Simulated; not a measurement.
# Bands by layer and vacuum level of the (110) face of hcp Y (16-atom slab), part 4 of 4

How far below the vacuum do the levels of the (110) face of hcp Y (16-atom slab) lie, and where along the normal do they sit?

DFT, PBEsol, plane-wave PAW, default files, scalar-relativistic.

So far, work function, upper face (eV): step 3 (relaxation) 3.07; step 4 (layer-resolved bands, DOS and potential) 3.06; step 5 (before relaxation) 3.01.

## 6. Other settings

This step: DFT, PBEsol, plane-wave PAW, default files, scalar-relativistic; changed: magnetization = {"spin_polarized": true}, scf.convergence.dr2_threshold = 1e-11.

Some settings are changed to see whether the read-outs move.

Contents of input.yaml:

```yaml
crystal:
  lattice:
    - [5.7306, 0.0, 0.0]
    - [0.0, 6.3174821156, 0.0]
    - [0.0, 0.0, 28.7659000001]
  atoms:
    - { symbol: "Y", position: [0.75, 0.3224265338, 0.7132104729], spin: 3.0 }
    - { symbol: "Y", position: [0.25, 0.6775734662, 0.7132104729], spin: 1.0 }
    - { symbol: "Y", position: [0.75, 0.8275256324, 0.6534115681], spin: 2.0 }
    - { symbol: "Y", position: [0.25, 0.1724743676, 0.6534115681], spin: 1.0 }
    - { symbol: "Y", position: [0.75, 0.330736755, 0.5938603172], spin: 2.0 }
    - { symbol: "Y", position: [0.25, 0.669263245, 0.5938603172], spin: 1.0 }
    - { symbol: "Y", position: [0.75, 0.833333333, 0.531698991], spin: 2.0 }
    - { symbol: "Y", position: [0.25, 0.166666667, 0.531698991], spin: 1.0 }
    - { symbol: "Y", position: [0.75, 0.333333333, 0.468301009], spin: 1.0 }
    - { symbol: "Y", position: [0.25, 0.666666667, 0.468301009], spin: 1.0 }
    - { symbol: "Y", position: [0.75, 0.830736755, 0.4061396828], spin: 1.0 }
    - { symbol: "Y", position: [0.25, 0.169263245, 0.4061396828], spin: 2.0 }
    - { symbol: "Y", position: [0.75, 0.3275256324, 0.3465884319], spin: 1.0 }
    - { symbol: "Y", position: [0.25, 0.6724743676, 0.3465884319], spin: 3.0 }
    - { symbol: "Y", position: [0.75, 0.8224265338, 0.2867895271], spin: 3.0 }
    - { symbol: "Y", position: [0.25, 0.1775734662, 0.2867895271], spin: 1.0 }
kpoints:
  mp_grid: { grid: [8, 6, 1] }
scf:
  occupations: { method: fermi_dirac, width: 0.05 }
  n_extra_bands: 29
  convergence: { dr2_threshold: 1.0e-11 }
hamiltonian:
  xc: pbesol
  pseudopotentials: { kind: paw }
output:
  forces: true
  write_potential: true
  volumetric_format: []
  dos:
    projected: true
    de: 0.05
    e_range: [-30, 12]
    method: { smearing: { sigma: 0.15, scheme: gaussian } }
magnetization:
  spin_polarized: true
```

Launch:

```console
$ dft run input.yaml --threads 4 --pin off --max-ram 12288MiB --backend cpu --events-out ev --progress --plain --runs-dir out
```

Numbers of over 12 decimals in the logs are rounded to 6 here.

Log:

```text
Warning: the band count 117 (scf.n_extra_bands) hosts the net moment |M| = 26.0000 μB (N_el = 176) but caps the reachable moment at 2·n_bands − N_el = 58.0000 μB, below the 122 bands that the automatic rule leaves for it — a moment growing past the seed, or the majority channel's smearing tail, pins there with fewer empty majority states than that count leaves; raise or omit scf.n_extra_bands unless the cap is intended
Warning: where an SCF of this run starts from atoms to list the orders of its open shells, Y (sites 0, 13, 14, from 0) starts with 1.00 μB on its 4d shell, in the place of the 3.00 μB that the deck gives it: its open shells can hold no more by Hund's first rule. To start from spheres of the given moment, type scf.initial_density.shell_occupations: []
[...]
Crystal: 16 atoms, lattice volume = 1041.411 Å³
Basis set: ecut = 420 eV, 20387 PW (Γ), exchange–correlation on 80×90×400 points (8 copies of the dense FFT grid, shifted against one another)
Bands: 117, of which v1, the nominal top of the filled ones, is band 88 counted from 1 (87 counted from 0)
Symmetry: 2 space group operations
[...]
k-points: 20 of 48 (time reversal used)
[...]
Starting moments: Σ|m| = 26 μB on 16 of 16 sites
[...]
SCF iter   1: F=—  HF=-60722.500531 eV  |F-HF|=—  |Δ(HF+E_count)|=         —  Δρ=1.51e-2 (↑1.51e-2 ↓1.26e-2)  dr2=1.16e2  dr2_m=9.86e-1  M=5.147 μB ∫|m|=5.154 μB  β_m=0.30  ethr=3.10e-3  ⟨swp⟩=9.8  Hψ=20539  notcnv=0
[...]
spin=Collinear: LDOS preconditioning applied to the charge; magnetization (m = ρ↑ − ρ↓) channel mixes plain (no charge-response kernel on spin).
SCF iter   2: F=—  HF=-60718.008400 eV  |F-HF|=—  |Δ(HF+E_count)|=    4.49e0  Δρ=1.02e-2 (↑1.02e-2 ↓8.21e-3)  dr2=4.09e1  dr2_m=4.56e-1  M=5.538 μB ∫|m|=5.539 μB  β_m=0.55  ethr=3.10e-3  ⟨swp⟩=3.1  Hψ=7327  notcnv=0  defer=177
[...]
SCF iter  24: F=-60716.093860 eV  HF=-60716.093860 eV  |F-HF|=2.91e-11  |Δ(HF+E_count)|=  1.60e-10  Δρ=2.12e-8 (↑2.12e-8 ↓2.06e-8)  dr2=7.65e-12  dr2_m=3.58e-12  M=-0.000 μB ∫|m|=0.000 μB  ethr=1.00e-12  ⟨swp⟩=21.8  Hψ=28001  notcnv=0
SCF 1 converged in 24 iterations: F = -60716.093860 eV  dr2 = 7.65e-12
[...]
SCF converged after 24 iterations
Magnetization: -0.0000 μB (88.0000 up, 88.0000 down)
Absolute magnetization: 0.0001 μB (∫|ρ↑−ρ↓|, with the PAW one-centre terms)
[...]
Per-site moments (μB) at R_I (Å): [(-1.4329333069143619e-6, 1.416367), (-1.4293009331198652e-6, 1.416367), (-9.737001323730796e-7, 1.432886), (-9.731644067177028e-7, 1.432886), (-9.562422941257903e-7, 1.416367), (-9.548099215498538e-7, 1.416367), (-3.474512536971311e-7, 1.444313), (-3.4877091767414183e-7, 1.444313), (-3.348584946355909e-7, 1.444313), (-3.3567691917075315e-7, 1.444313), (-8.768809961028249e-7, 1.416367), (-8.757421433819084e-7, 1.416367), (-1.7279587628928544e-6, 1.432886), (-1.7307702476160915e-6, 1.432886), (-2.9496687347360667e-6, 1.416367), (-2.9481569503586243e-6, 1.416367)]
Free energy (F): -60716.093860 eV
[...]
Internal energy: -60715.831463 eV  (E = F + TS)
E sigma→0 (E₀):  -60715.962662 eV
Entropy (-TS):   -0.262397 eV (-16.400 meV/atom)
Fermi energy:    3.203114 eV
[...]
--- Forces (eV/Å), atoms counted from 1 ---
  atom   1  Y      0.00000000    -0.01539205     0.00980279
  atom   2  Y      0.00000000     0.01539205     0.00980279
  atom   3  Y      0.00000000     0.02621657     0.00858733
  atom   4  Y      0.00000000    -0.02621658     0.00858732
  atom   5  Y      0.00000000     0.00832215     0.01678523
  atom   6  Y      0.00000000    -0.00832216     0.01678523
  atom   7  Y      0.00000000     0.02620421    -0.17754091
  atom   8  Y      0.00000000    -0.02620421    -0.17754091
  atom   9  Y      0.00000000     0.02620430     0.17754090
  atom  10  Y      0.00000000    -0.02620430     0.17754090
  atom  11  Y      0.00000000     0.00832207    -0.01678524
  atom  12  Y      0.00000000    -0.00832207    -0.01678525
  atom  13  Y      0.00000000     0.02621668    -0.00858732
  atom  14  Y      0.00000000    -0.02621669    -0.00858732
  atom  15  Y      0.00000000    -0.01539212    -0.00980276
  atom  16  Y      0.00000000     0.01539213    -0.00980276
  max |Σ_I F_I| component: 5.16e-9 eV/Å
--- Band table (eV; the first three rows and the last of 40) ---
  k-point 0 ↑: bands = [... 84 lower, 2.8590, 2.9076, 2.9234, 2.9643, 2.9922, 3.1647, 3.2370, 3.3929, ... 25 higher]
  k-point 1 ↑: bands = [... 84 lower, 2.8866, 2.8880, 2.9056, 2.9701, 3.0597, 3.1572, 3.2764, 3.3649, ... 25 higher]
  k-point 2 ↑: bands = [... 84 lower, 2.7987, 2.8729, 2.9951, 3.0289, 3.1531, 3.1598, 3.2580, 3.3523, ... 25 higher]
  k-point 19 ↓: bands = [... 84 lower, 3.3094, 3.3094, 3.3094, 3.3094, 3.4004, 3.4004, 3.4004, 3.4004, ... 25 higher]
```

Wall time 7.5 min (4 threads of Arm Neoverse V1, shared host); peak memory 4.6 GiB.

Numbers from this step:

```yaml
free_energy: -60716.0939 eV
energy_at_zero_smearing: -60715.9627 eV
smearing_term_ts: 0.2624 eV
fermi_energy: 3.203 eV
symmetry_operations: 2
share_of_occupied_states_in_no_projected_shell: 0.0069 of the occupied states in the window
dos_at_the_fermi_level: 32.05 states/eV/cell
work_function_upper_face: 3.064 eV
work_function_lower_face: 3.064 eV
```

Simulated valence spectra by photon energy, shown to 13 eV, since a deeper line would dwarf them at some energies; the 100 % can be that line's tail at the edge; this run's widths, added to any smearing of the DOS itself: Gaussian 0.2 eV, Lorentzian 0.05 eV plus 0.08 an eV of depth. Table of intensity by binding energy, zero at the Fermi level; values in % of the maximum within 13 eV:

```tsv
binding energy (eV)	21.2 eV	60 eV	1486.7 eV	5950 eV	9251.7 eV
-1.0	0.755	1.32	2.00	4.69	3.68
-0.5	1.86	2.47	3.19	6.15	4.81
0.0	56.8	57.2	57.2	56.8	39.3
0.5	72.8	70.6	74.0	75.3	53.3
1.0	57.2	60.1	63.2	91.2	77.0
1.5	34.2	41.3	45.1	100.0	95.3
2.0	16.1	26.1	29.2	96.2	98.0
2.5	5.51	14.0	16.2	70.1	73.4
3.0	2.42	9.85	11.7	57.8	61.0
3.5	1.08	6.51	8.24	42.0	44.1
4.0	0.540	4.32	5.96	29.6	30.5
4.5	0.291	2.34	3.74	15.9	15.4
5.0	0.186	1.42	2.67	8.90	7.60
5.5	0.137	1.25	2.54	7.81	6.28
6.0	0.107	1.22	2.57	7.67	6.00
6.5	0.0866	1.23	2.65	7.82	6.02
7.0	0.0715	1.27	2.78	8.12	6.19
7.5	0.0602	1.32	2.93	8.52	6.46
8.0	0.0514	1.39	3.10	9.00	6.79
8.5	0.0444	1.47	3.30	9.57	7.20
9.0	0.0388	1.56	3.53	10.2	7.67
9.5	0.0342	1.67	3.79	11.0	8.21
10.0	0.0303	1.79	4.09	11.8	8.83
10.5	0.0271	1.93	4.42	12.8	9.53
11.0	0.0244	2.09	4.79	13.8	10.3
11.5	-	2.27	5.22	15.1	11.2
12.0	-	2.48	5.72	16.5	12.3
12.5	-	2.72	6.29	18.1	13.5
```

Maxima picked by a test of local sharpness, so broad peaks and shoulders can be missing; peaks within 0.45 eV of a curve's cut are left out. Valence peaks, by row:

```tsv
photon energy (eV)	binding energy (eV)	height (% of the maximum within 13 eV)	main shell	its share (%)
21.2	0.2	100	Y 4d	99.64
60	22.65	271.4	Y 4p	99.61
60	0.2	100	Y 4d	94.33
1487	22.55	647.5	Y 4p	99.82
1487	0.2	100	Y 4d	92.51
5950	22.55	1869	Y 4p	99.86
5950	1.75	100	Y 5s	79.45
5950	1.5	100	Y 5s	74.53
5950	0.2	98.15	Y 4d	59.89
9252	22.55	1391	Y 4p	99.82
9252	1.9	100	Y 5s	90.7
9252	0.2	68.08	Y 5s	51.58
```

Spectra as before, but with a recipe of its own (widths, and in some runs the light), which changes peak heights and what is resolved: Gaussian 0.2 eV, Lorentzian 0.05 eV plus 0.08 times the binding energy, linear light, analyser at 0°, emission 0° from the normal, Fermi edge at 77 K; some photon energies differ too.

The two runs compared:

```tsv
quantity	this run	base run	difference
DOS at the Fermi level (states/eV/cell)	32.055	32.055	-1.0e-4
```

The work function move by 0.00 eV at most against the base run, and the converged energy is the same to the last digits.

## 7. Outcome

```
work function                                                                : 3.06 eV
Y 4d centre of the filled part above −10 eV, from the plotted curve, middle  : -0.90 eV
Y 4d centre of the filled part above −10 eV, from the plotted curve, layer 1 : -0.70 eV
Y 4d centre of the filled part above −10 eV, from the plotted curve, layer 3 : -0.91 eV
```

What this shows: The Fermi level of the (110) face of hcp Y (16-atom slab) lies 3.06 eV below the vacuum. Only the strongest levels a point were stored, too few to count surface states. At 21.2 eV the valence spectrum has its highest listed peak within 10.8 eV at 0.4 eV (Y 4d). At 1486.7 eV the valence spectrum has its highest listed peak within 13 eV at 0.4 eV (Y 4d), and the deeper Y 4p line at 22.4 eV is higher still (without the spin–orbit splitting that a measurement shows). The shell named is the one with most of the intensity, cross sections included, not always the one with most states there. With the starting positions, the work function moves from 3.06 to 3.01 eV. The slab's own atoms span 12.3 Å, so bulk bands appear as a few quantum-well levels, and states of the two faces can mix.

[Logs are printed without paths, hosts, clocks, repeated set-up lines and the standing remarks that a program may print on its own settings, such as how far it seeks lower states.]

[Hosts, paths, dates, database ids (printed as entryN), source tags and the programs' standing remarks are cut or masked in the printed files.]

[Maps of the electrostatic potential energy from the program leave out the sawtooth potential of an applied field or a dipole correction, so their vacuum need not be flat; work functions include it.]
